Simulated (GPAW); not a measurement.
Entries from a set of simulations; values are calculated unless marked as measured.

### Quasiparticle gap of FeS2 (Pa-3) in GPAW

Symmetry: Pa-3, No. 205, cubic system. Conventional cell: a = 5.418 Å, b = 5.418 Å, c = 5.418 Å, α = 90.00°, β = 90.00°, γ = 90.00°. Nearest to Fe lie 6 S at 2.26 Å. Nearest to S lie 1 S at 2.16 Å and 3 Fe at 2.26 Å. Farther neighbours and most contacts between anions are not listed.

```
method               : DFT, PBE, plane waves, PAW (and 1 further level or step)
program              : GPAW 26.7.0
settings of one run  : cutoff 600 eV, GPAW PAW setups 1.2.1 data release, 4×4×4 k-mesh, nbands 137
cost                 : 4 runs, 7.4 min in all on 4 MPI ranks of Intel Xeon Platinum 8488C (Sapphire Rapids), shared host (the runs of this entry)
notes                : This run has no spin polarisation, although Fe can carry a moment. The cell and positions come from the Crystallography Open Database and are kept as given unless a step says otherwise. Bands and cutoff are finite, so the gap is not at the basis limit. The miss can reach some tenths of an eV and take either sign; the mesh is an error of its own. The 4×4×4 mesh is coarse for this cell, which bears on the long-range parts of exchange and screening. The runs have no spin polarisation. For a closed low-spin shell that is the natural state; where a d or f shell is open it is a constraint, and the gap is then not the crystal’s own.
PBE gap              : 0.59 eV, indirect (only 40 meV under the direct gap)
G0W0 gap on the mesh : 0.62 eV
GW settings          : 4×4×4 mesh, 127 bands, screening to 50 eV, Godby-Needs plasmon pole
known limits         : not at the basis limit; no spin polarisation; d states lean on the start; coarse k mesh
```

G0W0 moves the gap on the mesh from 0.60 eV to 0.62 eV (+0.02 eV), with Z of 0.70 and 0.80 at the edges. Only 2 of the mesh's irreducible points were corrected, so a valley elsewhere could overtake.

[Paths, hosts, dates, memory and timing lines, banners, echoed tables and standing remarks are left out of the program output.]

[Logs are printed without paths, hosts, clocks, repeated set-up lines and the standing remarks that a program may print on its own settings, such as how far it seeks lower states.]

[Runs of the session that timed out or met a known fault of the program may be left out.]

[Hosts, paths, dates, database ids (printed as entryN), source tags and the programs' standing remarks are cut or masked in the printed files.]
